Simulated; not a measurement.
# Where B_i (4-fold void) puts its levels in the gap of BP (F-43m)

Charge states of B_i (4-fold void) in BP (F-43m), set against the band edges. Model: a cell of 54 host atoms with 1 B put in.

Calculated with an electronic-structure code; place-levels on r2SCAN runs: charge-transition levels and formation energies with image-charge correction and potential alignment at the atomic sites.

## Step 1: The starting structure

The cell holds 55 atoms: 28 B and 27 P. Its edges and angles: a = 9.623 Å, b = 9.623 Å, c = 9.623 Å, α = 60.0°, β = 60.0°, γ = 60.0°. It derives from BP (space group F-43m). Nearest the centre at fractional (0.750, 0.083, 0.750): B55 at 0.00 Å, B41 at 1.96 Å, B37 at 1.96 Å, B5 at 1.96 Å, B47 at 1.96 Å, P36 at 2.27 Å, P52 at 2.27 Å, P22 at 2.27 Å.

Structure file:

```xyz
55
Lattice="0.0000 6.8048 6.8048 6.8048 0.0000 6.8048 6.8048 6.8048 0.0000" Properties=species:S:1:pos:R:3 pbc="T T T"
B     0.0000    0.0000    0.0000
P     3.4024    3.4024    3.4024
B     2.2683    2.2683    0.0000
P     5.6707    5.6707    3.4024
B     4.5365    4.5365    0.0000
P     7.9389    7.9389    3.4024
B     2.2683    0.0000    2.2683
P     5.6707    3.4024    5.6707
B     4.5365    2.2683    2.2683
P     7.9389    5.6707    5.6707
B     6.8048    4.5365    2.2683
P    10.2072    7.9389    5.6707
B     4.5365    0.0000    4.5365
P     7.9389    3.4024    7.9389
B     6.8048    2.2683    4.5365
P    10.2072    5.6707    7.9389
B     9.0731    4.5365    4.5365
P    12.4755    7.9389    7.9389
B     0.0000    2.2683    2.2683
P     3.4024    5.6707    5.6707
B     2.2683    4.5365    2.2683
P     5.6707    7.9389    5.6707
B     4.5365    6.8048    2.2683
P     7.9389   10.2072    5.6707
B     2.2683    2.2683    4.5365
P     5.6707    5.6707    7.9389
B     4.5365    4.5365    4.5365
P     7.9389    7.9389    7.9389
B     6.8048    6.8048    4.5365
P    10.2072   10.2072    7.9389
B     4.5365    2.2683    6.8048
P     7.9389    5.6707   10.2072
B     6.8048    4.5365    6.8048
P    10.2072    7.9389   10.2072
B     9.0731    6.8048    6.8048
P    12.4755   10.2072   10.2072
B     0.0000    4.5365    4.5365
P     3.4024    7.9389    7.9389
B     2.2683    6.8048    4.5365
P     5.6707   10.2072    7.9389
B     4.5365    9.0731    4.5365
P     7.9389   12.4755    7.9389
B     2.2683    4.5365    6.8048
P     5.6707    7.9389   10.2072
B     4.5365    6.8048    6.8048
P     7.9389   10.2072   10.2072
B     6.8048    9.0731    6.8048
P    10.2072   12.4755   10.2072
B     4.5365    4.5365    9.0731
P     7.9389    7.9389   12.4755
B     6.8048    6.8048    9.0731
P    10.2072   10.2072   12.4755
B     9.0731    9.0731    9.0731
P    12.4755   12.4755   12.4755
B     5.6707   10.2072    5.6707
```

Known beforehand: the electronic dielectric constant, 9.31, and the static one, 9.42, computed on the host (DFPT, PBEsol, on the r2SCAN cell), and a cell off the functional's own equilibrium shifts the ionic part.

The cell's shortest repeat is 9.6 Å.

## Step 2: The runs of each charge state

A transition level is the Fermi level at which two charge states cost the same, so each charge needs its own total energy, at its own relaxed structure.

Random displacements of about 0.05 Å break the site symmetry at the start, so that the relaxation can reach a distorted minimum if there is one. Forces are taken on a 2×2×2 shifted mesh. The cell holds 1 electron fewer than the neutral one, with a uniform background that keeps it neutral on the whole.

The sampling was tested on the host first: at the k-points planned (1x1x1 shifted 0.25 0.25 0.25) its energy lies 0.152 eV an atom from the dense-mesh value, so the final energies take a denser sampling.

One of the inputs; charge, spin and start change from state to state.

The input, qp1.relax/input.yaml:

```yaml
crystal:
  lattice:
    - [0.0, 2.26826757, 2.26826757]
    - [2.26826757, 0.0, 2.26826757]
    - [2.26826757, 2.26826757, 0.0]
  atoms:
    - { symbol: B, position: [0.0, 0.0, 0.0] }
    - { symbol: P, position: [0.75, 0.75, 0.75] }
  supercell: [3, 3, 3]
  defects: [{ interstitial: { symbol: B, position: [0.75, 0.083333, 0.75] } }]
total_charge: 1
basis:
  ecutwfc: 500
  xc_grid: 2
hamiltonian:
  xc: r2scan
kpoints:
  mp_grid: { grid: [2, 2, 2], shift: [0.5, 0.5, 0.5] }
scf:
  occupations: { method: fixed }
  max_iter: 100
output:
  forces: true
  charged_corrections: { epsilon: 9.31, static_epsilon: 9.42 }
relax:
  f_tol: 0.02
  max_steps: 80
  random_displacement: { amplitude: 0.05, seed: 4973 }
checkpoint:
  write: "../qp1.relax.run"
  compress: false
  write_wavefunctions: true
  write_every: 100000
```

On the command line:

```
> dft run input.yaml --threads 4 --pin off --max-ram 7536MiB --backend cpu --events-out ev --progress --plain --runs-dir out
```

The run of this state that the levels use, under r2SCAN:

The input, qp1.point/input.yaml:

```yaml
crystal:
  checkpoint: "../qp1.relax.run"
  host: checkpoint
total_charge: 1
basis:
  ecutwfc: 500
  xc_grid: 2
hamiltonian:
  xc: r2scan
kpoints:
  mp_grid: { grid: [2, 2, 2], shift: [0.5, 0.5, 0.5] }
scf:
  occupations: { method: fixed }
  max_iter: 100
output:
  forces: true
  eigenvalues: true
  charged_corrections:
    epsilon: 9.31
    static_epsilon: 9.42
    defect_position: [0.75, 0.083333, 0.75]
  eigenstates: { localisation: true }
  populations: true
  band_densities: [{ bands: [v1, v1] }, { bands: [c1, c1] }]
  write_density: true
  write_potential: true
  volumetric_format: npy
  elf: true
checkpoint:
  read: "../qp1.relax.run"
  write: "../qp1.point.run"
  compress: false
  write_wavefunctions: false
  write_every: 100000
```

Relaxations under r2SCAN at a 2×2×2 shifted mesh; times on 4 threads of Arm Neoverse V2, shared host:

```tsv
charge	moment (μB)	occupations	outcome	steps	largest displacement against the far atoms (Å)	time
0	1	fixed	converged	11	0.95	9.9 min
+1	0	fixed	converged	6	0.07	2 min
+2	1	fixed	converged	8	0.83	7.1 min
+3	0	fixed	converged	8	0.08	2.6 min
+3	2	fixed	converged	14	0.84	11 min
```

Single points under r2SCAN at a 2×2×2 shifted mesh; times on 4 threads of Arm Neoverse V2, shared host:

```tsv
charge	moment (μB)	occupations	outcome	time
0	1	fixed	converged	56 s
+1	0	fixed	converged	22 s
+2	1	fixed	converged	46 s
+3	0	fixed	converged	22 s
+3	2	fixed	converged	46 s
```

Distances (Å) from B55 to the nearest atoms after relaxation with r2SCAN:

```tsv
charge	moment (μB)	1.	2.	3.	4.	5.	6.
0	1	B 1.85	B 1.85	B 1.85	P 1.94	P 1.94	P 1.94
+1	0	B 1.92	B 1.92	B 1.92	B 1.93	P 2.33	P 2.33
+2	1	B 1.85	B 1.85	B 1.85	P 2.00	P 2.00	P 2.00
+3	0	B 1.91	B 1.93	B 1.93	B 1.95	P 2.32	P 2.33
+3	2	B 1.85	B 1.85	B 1.85	P 2.00	P 2.00	P 2.00
```

## Step 3: Levels against the band edges, r2SCAN

A charged cell interacts with its images and the background, and its potential has another zero than the host's. place-levels removes the first by a point-charge model, screened by the static dielectric constant since the ions have relaxed around the charge, and the second by comparing potentials at atoms far from the defect.

The host is a run of the defect-free crystal in the same cutoffs, grids and k-points, so that basis and sampling errors cancel in part in the differences. The host is run in a cell of 2 atoms on a matching mesh. Its band edges are searched through the zone by a band path, so the gap is smaller than, or equal to, that on the mesh. Chemical potentials are energies per atom of B (alpha-rhombohedral (B12)), run with the same functional and cutoff.

The input, levels.point.yaml:

```yaml
host:
  run: host.point.run
states: [q0_M1.point.run, qp1.point.run, qp2_M1.point.run, qp3.point.run, qp3_M2.point.run]
geometry_from:
  q0_M1.point.run: q0_M1.relax.run
  qp1.point.run: qp1.relax.run
  qp2_M1.point.run: qp2_M1.relax.run
  qp3.point.run: qp3.relax.run
  qp3_M2.point.run: qp3_M2.relax.run
  host.point.run: host.relax.run
chemical_potentials:
  B:
    energy: -156.553983
    dataset: "<sha256 of the dataset>"
epsilon: 9.31
static_epsilon: 9.42
vertical:
  - { from: qp1.point.run, to: qp1.point_neutral.run }
  - { from: qp2_M1.point.run, to: qp2_M1.point_neutral.run }
  - { from: qp3.point.run, to: qp3.point_neutral.run }
  - { from: qp3_M2.point.run, to: qp3_M2.point_neutral.run }
```

On the command line:

```
> dft place-levels levels.point.yaml -- --threads 4 --pin off --max-ram 7536MiB
```

Numbers of over 12 decimals in the logs are rounded to 6 here.

Log:

```text
[... repeated set-up lines and file paths are left out, and long positions are rounded to six places ...]
(+3/+2) 0.000 eV above the valence edge (-0.956 eV without the band-filling correction), 1.408 eV under the conduction edge
(+2/+1) 0.000 eV above the valence edge (-0.191 eV without the band-filling correction), 1.408 eV under the conduction edge
(+1/0) 0.551 eV above the valence edge, 0.858 eV under the conduction edge
formation energy of charge +3: +6.155 eV with the Fermi level at the valence edge
formation energy of charge +2: +6.155 eV with the Fermi level at the valence edge
formation energy of charge +1: +6.155 eV with the Fermi level at the valence edge
formation energy of charge 0: +6.706 eV with the Fermi level at the valence edge
vertical +1 to 0: no energy, since no alignment is typed
  the change from vertical[0].from (qp1.point.run) to vertical[0].to (qp1.point_neutral.run): by its potential at epsilon 9.31 it stands at 0.703 0.030 0.696, with an rms radius of about 4.0 Å (2.3 2.3 2.3 Å across the planes of the cell's vectors); [...]
vertical +2 to 0: no energy, since no alignment is typed
  the change from vertical[1].from (qp2_M1.point.run) to vertical[1].to (qp2_M1.point_neutral.run): by its potential at epsilon 9.31 it stands at 0.788 0.122 0.625, with an rms radius of about 2.6 Å (1.6 1.6 1.1 Å across the planes of the cell's vectors); [...]
vertical +3 to 0: no energy, since no alignment is typed
  the change from vertical[2].from (qp3.point.run) to vertical[2].to (qp3.point_neutral.run): by its potential at epsilon 9.31 it stands at 0.696 0.041 0.699, with an rms radius of about 3.5 Å (2.0 2.0 2.0 Å across the planes of the cell's vectors); [...]
vertical +3 to 0: no energy, since no alignment is typed
  the change from vertical[3].from (qp3_M2.point.run) to vertical[3].to (qp3_M2.point_neutral.run): by its potential at epsilon 9.31 it stands at 0.625 0.122 0.788, with an rms radius of about 3.3 Å (1.7 2.0 2.0 Å across the planes of the cell's vectors); [...]
  edges by r2scan, gap 1.408 eV; the host is sampled to repeats of 19.25 Å
  the defect's cells are sampled to repeats of 19.25 Å, like sampling
  charge +3: -24927.5621 eV with its correction of +2.442 eV, at epsilon 9.42, aligned at sites: +0.0417 eV, mean over 24 atomic sites at or beyond 4.81 Å from the defect at [0.7500, 0.0833, 0.7500], with +0.000000 for the charge's moments and without [...]
  charge +2: -24919.2683 eV with its correction of +1.577 eV, at epsilon 9.42, aligned at sites: +0.1023 eV, mean over 24 atomic sites at or beyond 4.81 Å from the defect at [0.7500, 0.0833, 0.7500], with -0.000000 for the charge's moments and without [...]
  charge +1: -24910.2098 eV with its correction of +0.405 eV, at epsilon 9.42, aligned at sites: +0.1470 eV, mean over 24 atomic sites at or beyond 4.81 Å from the defect at [0.7500, 0.0833, 0.7500], with +0.000000 for the charge's moments and without [...]
  charge 0: +0.000 eV for its dipole among its images, +0.000 omitted
  charge +3: states[4] (qp3_M2.point.run) stands 0.256 eV higher, with a moment of 2.00 μB against 0.00
  of states[3] (qp3.point.run): it parts from the run at its places by a charge that spreads by about 2 Å along one vector (1.4 Å or more is wide), by its potential at epsilon 9.31, taken for that of held ions (one typed too small widens it), where the cell [...]
  of states[2] (qp2_M1.point.run): it parts from the run at its places by a charge that spreads by about 1.6 Å along one vector (1.4 Å or more is wide), by its potential at epsilon 9.31, taken for that of held ions (one typed too small widens it), where the [...]
  of states[1] (qp1.point.run): it parts from the run at its places by a charge that spreads by about 2.3 Å along one vector (1.4 Å or more is wide), by its potential at epsilon 9.31, taken for that of held ions (one typed too small widens it), where the cell [...]
  of states[0] (q0_M1.point.run): its alignment with the host at atomic sites is doubtful: the mean over the far sites moves by -0.0696 eV from their farther parts to their nearer, more than 0.05 eV. [...]
  of states[4] (qp3_M2.point.run): it parts from the run at its places by a charge that spreads by about 2 Å along one vector (1.4 Å or more is wide), by its potential at epsilon 9.31, taken for that of held ions (one typed too small widens it), where the [...]
  of vertical[0].from (qp1.point.run): it parts from the run at its places by a charge that spreads by about 2.3 Å along one vector (1.4 Å or more is wide), by its potential at epsilon 9.31, taken for that of held ions (one typed too small widens it), where [...]
  of vertical[0].to (qp1.point_neutral.run): band_overlap_at_count; stability_check_not_made
  of vertical[1].from (qp2_M1.point.run): stability_check_not_made; [...]
  of vertical[1].to (qp2_M1.point_neutral.run): it set out from the moments of a save, which an earlier run chose (saved_moments_taken); stability_check_not_made
  of vertical[2].from (qp3.point.run): it parts from the run at its places by a charge that spreads by about 2 Å along one vector (1.4 Å or more is wide), by its potential at epsilon 9.31, taken for that of held ions (one typed too small widens it), where the [...]
  of vertical[2].to (qp3.point_neutral.run): band_overlap_at_count; stability_check_not_made
  of vertical[3].from (qp3_M2.point.run): its moments are held at its close (magnetization.spin_locking), by a field of 0.177 eV a Bohr magneton, and its energy and levels are of the state that this holds: a run that lets them go can end lower; [...]
  of vertical[3].to (qp3_M2.point_neutral.run): it set out from the moments of a save, which an earlier run chose (saved_moments_taken); stability_check_not_made
```

The job ended after 0.46 s (4 threads of Arm Neoverse V2, shared host).

Levels between the charges placed, in eV above the valence top:

```tsv
	gap (eV)	(+3/+2)	(+2/+1)	(+1/0)
r2SCAN	1.41	0.00	0.00	0.55
```

Corrections by state:

```tsv
charge	moment (μB)	image terms and alignment (eV)	band filling (eV)	ε used	over the lowest of its charge, as the program ranks them, band filling apart (eV)
+3	0.0	2.442	-1.147	9.42	0.000
+2	1.0	1.577	-0.191	9.42	0.000
+1	0.0	0.405	-	9.42	0.000
0	1.0	0.000	-	-	0.000
+3	2.0	2.451	-	9.42	0.256
```

The charged structures listed were also run neutral, and place-levels reads from each pair, by the potential or the spins, how wide the charge is by which they differ; that can be the carrier of either run.

```tsv
charge	rms radius (Å)	spread where it is widest against the cell (Å)	wide from (Å)	reading
+3	3.5	2.01	1.36	wide
+2	2.6	1.65	1.36	wide
+1	4.0	2.33	1.36	wide
```

The neutral runs of these pairs need not share the spin of the lowest neutral state, and very wide values only mean spread over the cell.

From the program's caveats on the states, each cut to its opening words:

- charge +3, +3 (2 μB): it parts from the run at its places by a charge that spreads by about 2 Å along one vector (1.4 Å or more is wide), by its potential at epsilon 9.31, taken for [...]
- charge +3: a band-filling correction moves a carrier to the host's band edge, which changes its energy by -1.147 eV
- charge +3: its alignment with the host at atomic sites is doubtful: the mean over the far sites moves by -0.0632 eV from their farther parts to their nearer, more than [...]
- charge +2 (1 μB): it parts from the run at its places by a charge that spreads by about 1.6 Å along one vector (1.4 Å or more is wide), by its potential at epsilon 9.31, taken [...]
- charge +2 (1 μB): a band-filling correction moves a carrier to the host's band edge, which changes its energy by -0.191 eV
- charge +2 (1 μB): its alignment with the host at atomic sites is doubtful: the mean over the far sites moves by -0.0738 eV from their farther parts to their nearer, more than [...]
- charge +2 (1 μB): the far atoms show a dipole or second moment of the defect's charge, for which the correction takes or leaves out 0.343 eV: further moments aren't read, and [...]
- charge +2 (1 μB), 0 (1 μB), +3 (2 μB): flagged: stability check not made
- charge +1: it parts from the run at its places by a charge that spreads by about 2.3 Å along one vector (1.4 Å or more is wide), by its potential at epsilon 9.31, taken [...]
- charge 0 (1 μB): its alignment with the host at atomic sites is doubtful: the mean over the far sites moves by -0.0696 eV from their farther parts to their nearer, more than [...]
- charge +3 (2 μB): the far atoms show a dipole or second moment of the defect's charge, for which the correction takes or leaves out 0.238 eV: further moments aren't read, and [...]
- charge +3 (2 μB): its moments are held at its close (magnetization.spin_locking), by a field of 0.177 eV a Bohr magneton, and its energy and levels are of the state that this [...]
- charge +3 (2 μB): filled levels lie above empty ones at the fixed electron count

The host's formation energy from the elements is -0.485 eV per atom; it sets how far the chemical potentials can move.

Limit set by the element alone; other compounds of these elements are not counted. Chemical potentials from the elements' reference states: B 0.00 eV, P -0.97 eV. Formation energy by charge state (B-rich; gap 1.41 eV):

```tsv
charge	at valence top (eV)	at conduction bottom (eV)	correction included (eV)
+3	6.15	10.38	1.30
+2	6.15	8.97	1.39
+1	6.15	7.56	0.40
0	6.71	6.71	0.00
```

```json
{"Fermi level (eV)": "0.00", "lowest formation energy (eV)": "6.15"}
{"Fermi level (eV)": "0.13", "lowest formation energy (eV)": "6.28"}
{"Fermi level (eV)": "0.26", "lowest formation energy (eV)": "6.41"}
{"Fermi level (eV)": "0.38", "lowest formation energy (eV)": "6.54"}
{"Fermi level (eV)": "0.51", "lowest formation energy (eV)": "6.67"}
{"Fermi level (eV)": "0.64", "lowest formation energy (eV)": "6.71"}
{"Fermi level (eV)": "0.77", "lowest formation energy (eV)": "6.71"}
{"Fermi level (eV)": "0.90", "lowest formation energy (eV)": "6.71"}
{"Fermi level (eV)": "1.02", "lowest formation energy (eV)": "6.71"}
{"Fermi level (eV)": "1.15", "lowest formation energy (eV)": "6.71"}
{"Fermi level (eV)": "1.28", "lowest formation energy (eV)": "6.71"}
{"Fermi level (eV)": "1.41", "lowest formation energy (eV)": "6.71"}
```

Limit set by the element alone; other compounds of these elements are not counted. Chemical potentials from the elements' reference states: P 0.00 eV, B -0.97 eV. Formation energies (P-rich), with the Fermi level at the valence top and at the conduction bottom (gap 1.41 eV):

```tsv
charge	at valence top (eV)	at conduction bottom (eV)	correction included (eV)
+3	7.12	11.35	1.30
+2	7.12	9.94	1.39
+1	7.12	8.53	0.40
0	7.68	7.68	0.00
```

Fermi level (eV), lowest formation energy (eV) and a bar from the least value:
```
     0.00       7.12 
     0.13       7.25 #######
     0.26       7.38 ##############
     0.38       7.51 #####################
     0.51       7.64 ############################
     0.64       7.68 ##############################
     0.77       7.68 ##############################
     0.90       7.68 ##############################
     1.02       7.68 ##############################
     1.15       7.68 ##############################
     1.28       7.68 ##############################
     1.41       7.68 ##############################
```

## Step 4: Summary of results

```
gap of the host                                                          : 1.41 eV (r2SCAN)
level (plus 3/plus 2)                                                    : 0.00 eV above the valence top (-0.96 eV above the valence top without the band-filling term)
level (plus 2/plus 1)                                                    : 0.00 eV above the valence top (-0.19 eV above the valence top without the band-filling term)
level (plus 1/0)                                                         : 0.55 eV above the valence top
lowest of the charges placed, just above the valence top (0.02 eV)       : +1
lowest of the charges placed, just below the conduction bottom (0.02 eV) : 0
lowest formation energy at mid-gap of the charges run, B-rich            : 6.71 eV
lowest formation energy at mid-gap of the charges run, P-rich            : 7.68 eV
```

In words: Of the charges placed (0, +1, +2 and +3), the lowest changes at 0.55 eV (+1/0) above the valence top, in a gap of 1.41 eV. Charges below 0 were not placed, so these runs say nothing of levels that involve them. States placed: +3 at 0 μB and 2 μB; +2 at 1 μB; +1 at 0 μB; 0 at 1 μB. Other spin states or structures, where not listed, weren't placed. The program finds carriers beyond a band edge of the host and adds a band-filling term at charge +2 (-0.19 eV) and +3 (-1.15 eV); steps to such a charge show no bound level, and a defect level inside a band would be read the same way. Corrections reach 2.5 eV, so the cell is small for these charges and their levels are rough. At charge 0, +2 and +3 the atom put in ends up to 0.9 Å from its starting place, so the name tells the start alone and the levels can join different sites. The program doubts the alignment of potentials for at least one state, a sign that the cell is small. Keep in mind: r2SCAN makes the gap too small and tends to spread out bound carriers.

[Logs are printed without paths, hosts, clocks, repeated set-up lines and the standing remarks that a program may print on its own settings, such as how far it seeks lower states.]

[Hosts, paths, dates, database ids (printed as entryN), source tags and the programs' standing remarks are cut or masked in the printed files.]

[Where a table of states has a column of steps, it counts the stored structures, which are thinned; the runs took as many ionic steps or more.]

[A defect's name tells the site on which it was built; relaxed atoms can leave that site.]

[For some hosts the program warned that the k-mesh of the response run may be too coarse for force constants and the static dielectric constant; such warnings are not shown here.]
